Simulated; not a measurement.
# Angle-resolved view of monolayer T-ZrS2, part 2 of 2

Aim: the bands that angle-resolved photoemission would see on monolayer T-ZrS2, and the vacuum level.

DFT, PBEsol, plane-wave PAW, default files, scalar-relativistic (the session's first sound run).

So far, gap on the k-mesh (eV): step 2 (relaxing the atoms) 1.03.

### 3. Layer-resolved bands, DOS and potential (continued)

From the valence-band maximum. Planar mean, electrostatic potential against z:

```
z (Å)  planar mean, electrostatic potential (eV)
    0                                       6.38
    1                                       6.38
    2                                       6.38
    3                                       6.38
    4                                       6.38
    5                                       6.36
    6                                       6.05
    7                                     -0.809
    8                                      -5.74
    9                                      -13.3
   10                                      -5.77
   11                                      0.407
   12                                       6.12
   13                                       6.37
   14                                       6.38
   15                                       6.38
   16                                       6.38
   17                                       6.38
```

The intensity has structure finer than the step of the table below, so its rows give means over 1 eV, whole bins alone (the curve runs from -28.8 to 1.44 eV). Peaks (eV: height): S K-beta -2.4: 99.9; S K-beta, E along x -2.5: 98.2; S K-beta, E along y -2.5: 98.2; S K-beta, E along z -2.3: 108, -1.0: 96.6; S L2,3 -11.4: 99.6.

Shapes are the site's partial DOS without matrix elements, which overweights lines from ligand s bands. Intensity against emission energy less the core level's binding energy, zero at the valence-band maximum; means over each step; values in % of the unpolarised maximum:

```
emission energy less the core level's binding energy (eV)  S K-beta  S K-beta, E along x  S K-beta, E along y  S K-beta, E along z  S L2,3  Zr L-beta2
                                                      -28     0.563                0.563                0.563                0.565   0.243       0.438
                                                      -27      1.13                 1.15                 1.15                 1.08   0.581       0.565
                                                      -26     0.825                0.870                0.870                0.737   0.361       0.542
                                                      -25     0.373                0.390                0.390                0.339   0.168       0.467
                                                      -24     0.224                0.232                0.232                0.210   0.132       0.449
                                                      -23     0.175                0.178                0.178                0.167   0.132       0.471
                                                      -22     0.158                0.160                0.160                0.153   0.146       0.519
                                                      -21     0.155                0.157                0.157                0.152   0.172       0.587
                                                      -20     0.161                0.162                0.162                0.158   0.210       0.680
                                                      -19     0.173                0.174                0.174                0.171   0.267       0.807
                                                      -18     0.190                0.191                0.191                0.189   0.353       0.985
                                                      -17     0.214                0.215                0.215                0.214   0.493        1.25
                                                      -16     0.247                0.246                0.246                0.249   0.740        1.66
                                                      -15     0.292                0.288                0.288                0.299    1.24        2.39
                                                      -14     0.364                0.351                0.351                0.389    2.56        3.90
                                                      -13     0.528                0.475                0.475                0.632    9.09        7.72
                                                      -12     0.909                0.768                0.768                 1.19    51.4        16.1
                                                      -11     0.972                0.857                0.857                 1.20    62.0        17.0
                                                      -10     0.844                0.829                0.829                0.876    8.36        9.23
                                                       -9      1.03                 1.05                 1.05                0.991    2.56        6.05
                                                       -8      1.43                 1.47                 1.47                 1.33    1.26        5.84
                                                       -7      2.19                 2.29                 2.29                 1.99   0.761        7.50
                                                       -6      3.98                 4.24                 4.24                 3.46   0.529        12.2
                                                       -5      10.9                 12.2                 12.2                 8.39   0.487        26.1
                                                       -4      43.0                 46.8                 46.8                 35.5    1.98        59.8
                                                       -3      85.1                 89.7                 89.7                 75.9    3.13        93.7
                                                       -2      89.9                 87.4                 87.4                 95.0    3.74        83.6
                                                       -1      81.6                 76.9                 76.9                 91.1    1.47        45.4
                                                        0      30.3                 26.3                 26.3                 38.2   0.259        20.7
```

Window up to 5.9 eV. Shell moments, by row:

```
element  shell  occupied states an atom  centre of occupied part (eV)  rms width of occupied part (eV)  centre up to the window's top (eV)  rms width up to the window's top (eV)
      S     3s                    1.747                        -11.04                            2.673                              -10.19                                  4.431
      S     3p                    4.532                        -2.428                            2.693                               -1.26                                  3.486
     Zr     5s                   0.5508                        -8.348                            4.905                              -6.214                                  6.442
     Zr     4p                    5.863                        -26.77                            0.115                              -26.77                                  0.115
     Zr    5p*                   0.2692                        -4.002                             3.77                               2.018                                  4.472
     Zr     4d                    2.757                        -3.938                            3.365                               1.147                                  3.988
```

Shapes are the site's partial DOS without matrix elements, which overweights lines from ligand s bands. Emission peaks, by row:

```
               line  energy (eV)  height (%)
           S K-beta       -2.335         100
           S K-beta       -1.135        89.8
S K-beta, E along x       -2.485       98.21
S K-beta, E along x       -1.185       87.88
S K-beta, E along y       -2.485       98.21
S K-beta, E along y       -1.185       87.88
S K-beta, E along z       -2.235       108.8
S K-beta, E along z      -0.9346       96.63
             S L2,3       -11.38         100
         Zr L-beta2       -11.43       19.83
         Zr L-beta2       -2.635         100
```

Broadened DOS, unweighted empty DOS against E, zero at the valence-band maximum; read off at these points:

```
E (eV)  broadened DOS, unweighted empty DOS (states/eV/cell)
 -0.96                                                     0
 -0.76                                                     0
 -0.56                                                     0
 -0.26                                                     0
 -0.06                                                     0
  0.04                                                1.0e-5
  0.14                                                6.6e-5
  0.34                                               0.00154
  0.54                                                0.0181
  0.74                                                 0.112
  1.04                                                 0.614
  1.24                                                  1.13
  1.44                                                  1.57
  1.64                                                  1.91
  1.84                                                  2.08
  2.04                                                  1.90
  2.34                                                  1.55
  2.54                                                  1.55
  2.74                                                  1.81
  2.94                                                  2.24
  3.14                                                  2.75
  3.34                                                  3.19
  3.44                                                  3.27
  3.64                                                  2.80
  3.84                                                  1.56
  4.04                                                 0.542
  4.24                                                 0.395
  4.44                                                  1.01
  4.64                                                  1.88
  4.94                                                  2.73
  5.04                                                  2.85
  5.14                                                  2.85
  5.34                                                  2.39
```

Recipe: projected DOS times atomic cross section and asymmetry factor (unpolarised light, 54.7° from the beam), occupied states only, Fermi edge at 300 K, a Lorentzian width of 0.1 eV growing by 0.05 eV per eV of binding energy, and a resolution of 0.1 eV. Each atom is damped by exp[−depth/(λ cos θ)], θ = 75° from the normal, λ from the universal curve. Curves are cut 10 eV under the photon energy, above any shell that the free atom's threshold puts out of reach, or at the lower edge of the window: 10.3 eV at 21.2 eV, 28.8 eV at 100 eV, 28.8 eV at 1486.7 eV, 28.8 eV at 2150 eV and 28.8 eV at 5414.7 eV. A star in tables and legends marks shells that hold the states left over by the projection (0.6 % of the filled ones), a stand-in for orbitals that the files don't project on. Matrix elements of the solid and inelastic losses aren't modelled, nor non-dipole terms, which matter above 3 keV.

How the area divides among the shells (%):

```
shell  21.2 eV  100 eV  1486.7 eV  2150 eV  5414.7 eV
 S 3s      0.0    21.9       17.4     17.7       19.4
 S 3p     45.8    62.8       11.8      8.7        4.1
Zr 4p      0.0    12.3       62.5     67.0       72.6
Zr 4d     54.1     2.7        7.6      5.7        2.4
```

Regions along c: top from 10.0 to 14.4 Å, middle from 8.4 to 9.6 Å.

States with weight above 0.08 nearest the zero at K of the zone, within the window kept, -4.4 to 4.9 eV (levels that the program groups as degenerate share a row):

```
E (eV)  weight, total  weight, top  weight, middle
 -3.38           2.00         0.56            0.38
 -3.21           1.00         0.34            0.10
 -1.89           2.00         0.54            0.58
 -1.63           1.00         0.39            0.06
  2.38           1.00         0.09            0.53
  3.18           2.00         0.26            1.12
```

States with weight above 0.08 nearest the zero at Γ of the zone, within the window kept, -4.4 to 4.9 eV (levels that the program groups as degenerate share a row):

```
E (eV)  weight, total  weight, top  weight, middle
 -3.89           1.00         0.24            0.37
 -2.71           2.00         0.40            0.68
 -0.92           1.00         0.29            0.16
  0.00           2.00         0.75            0.10
  1.62           2.00         0.17            1.08
  2.57           1.00         0.24            0.25
```

States with weight above 0.08 nearest the zero at M of the zone, within the window kept, -4.4 to 4.9 eV (levels that the program groups as degenerate share a row):

```
E (eV)  weight, total  weight, top  weight, middle
 -4.42           1.00         0.27            0.22
 -2.85           1.00         0.34            0.14
 -2.49           1.00         0.26            0.18
 -2.36           1.00         0.27            0.29
 -1.22           1.00         0.31            0.20
 -0.95           1.00         0.34            0.10
  1.04           1.00         0.21            0.32
  3.45           1.00         0.02            0.81
  3.78           1.00         0.05            0.66
```

The largest force component on a free atom is 0.050 eV/Å, a little over the usual target of 0.03 eV/Å.

### 4. With spin–orbit coupling

This step: DFT, PBEsol, plane-wave PAW, default files, with spin-orbit coupling.

Spin–orbit coupling splits and shifts levels of heavy atoms, so the bands are solved again with spinors.

input.yaml reads:

```yaml
crystal:
  lattice:
    - [3.6299990409, -3.0e-10, 0.0]
    - [-1.8149995202, 3.1436713853, 0.0]
    - [0.0, 0.0, 17.91564]
  atoms:
    - { symbol: S, position: [0.3333333333, 0.6666666667, 0.5806555874] }
    - { symbol: Zr, position: [0.0, 0.0, 0.5] }
    - { symbol: S, position: [0.6666666667, 0.3333333333, 0.4193444126] }
kpoints:
  mp_grid: { grid: [12, 12, 1] }
  band_path:
    path:
      - [0.3333333333333, 0.3333333333333, 0.0]
      - [0.0, 0.0, 0.0]
      - [0.5, 0.0, 0.0]
      - [0.3333333333333, 0.3333333333333, 0.0]
    npoints: 20
scf:
  occupations: { method: fermi_dirac, width: 0.02 }
  n_extra_bands: 16
hamiltonian:
  xc: pbesol
  pseudopotentials: { kind: paw_fr }
output:
  forces: true
  write_potential: true
  volumetric_format: []
  fatbands: true
magnetization:
  noncollinear: true
  spin_orbit: true
```

Launch:

```console
$ dft run input.yaml --threads 4 --pin off --max-ram 10240MiB --backend cpu --events-out ev --progress --plain --runs-dir out
```

The job ended after 36 s (4 threads of Arm Neoverse V2, shared host; peak memory 0.97 GiB; 2.4 min of CPU time).

Numbers from this step:

| Property | Result |
| --- | --- |
| free energy | -5903.9625 eV |
| Fermi energy | -1.432 eV |
| gap on the k-mesh | 0.9996 eV |
| gap on the path | 0.9996 eV |
| least direct gap on the path | 1.578 eV |
| valence top on path | 0 eV |
| ionisation potential, upper face | 6.333 eV |
| upper vacuum level less the lowest empty level (Kohn–Sham affinity) | 5.334 eV |
| ionisation potential, lower face | 6.333 eV |

Electronic bands along the path, in eV, zero at the valence-band maximum; v1 is the highest filled band, c1 the lowest empty one:

```
  point     v4     v3     v2     v1    c1    c2    c3    c4
      K  -1.93  -1.93  -1.67  -1.67  2.34  2.34  3.11  3.11
halfway  -1.65  -1.65  -0.56  -0.56  2.01  2.01  2.30  2.30
      Γ  -0.09  -0.09   0.00   0.00  1.58  1.58  1.58  1.58
halfway  -0.94  -0.94  -0.54  -0.54  1.38  1.38  2.81  2.81
      M  -1.27  -1.27  -0.98  -0.98  1.00  1.00  3.41  3.41
halfway  -1.90  -1.90  -1.32  -1.32  1.73  1.73  3.31  3.31
      K  -1.93  -1.93  -1.67  -1.67  2.34  2.34  3.11  3.11
```

The two runs compared:

```
                                                                quantity  this run  base run  difference
                                   ionisation potential, upper face (eV)    6.3335    6.3769     -0.0434
upper vacuum level less the lowest empty level (Kohn–Sham affinity) (eV)     5.334     5.335    -0.00100
                                                  gap on the k-mesh (eV)   0.99957    1.0419     -0.0423
```

The two runs differ clearly in the gap on the k-mesh: 1.000 eV against 1.04 eV.

### 5. What came out

- ionisation potential: 6.38 eV
- electron affinity (Kohn–Sham): 5.33 eV

The valence top of monolayer T-ZrS2 lies 6.38 eV below the vacuum and the lowest empty level 5.33 eV without spin–orbit coupling (6.33 and 5.33 eV with it). The gap on the path is indirect, from Γ to M; with spin–orbit coupling it is indirect, from Γ to M, 1.00 eV. At 21.2 eV the valence spectrum has its highest listed peaks within 9.85 eV at 0.6 eV (S 3p), 1.2 eV (S 3p), 2.4 eV (Zr 4d) and 3.2 eV (Zr 4d). At 1486.7 eV the valence spectrum has its highest listed peaks within 13 eV at 0.6 eV (S 3p), 1.2 eV (S 3p), 2.4 eV (mixed, S 3p leading), 3.2 eV (S 3p) and 11.4 eV (S 3s), and the deeper Zr 4p line at 26.8 eV is higher still (without the spin–orbit splitting that a measurement shows). The shell named is the one with most of the intensity, cross sections included, not always the one with most states there. With spin-orbit coupling on, the ionisation potential moves from 6.38 to 6.33 eV. The in-plane lattice is the parent's, not this functional's own, and band edges are sensitive to such strain. The affinity uses the Kohn–Sham gap, which is too small, so the true affinity is lower and the true ionisation potential usually higher.

[Logs are printed without paths, hosts, clocks, repeated set-up lines and the standing remarks that a program may print on its own settings, such as how far it seeks lower states.]

[Hosts, paths, dates, database ids (printed as entryN), source tags and the programs' standing remarks are cut or masked in the printed files.]

[Maps of the electrostatic potential energy from the program leave out the sawtooth potential of an applied field or a dipole correction, so their vacuum need not be flat; work functions include it.]
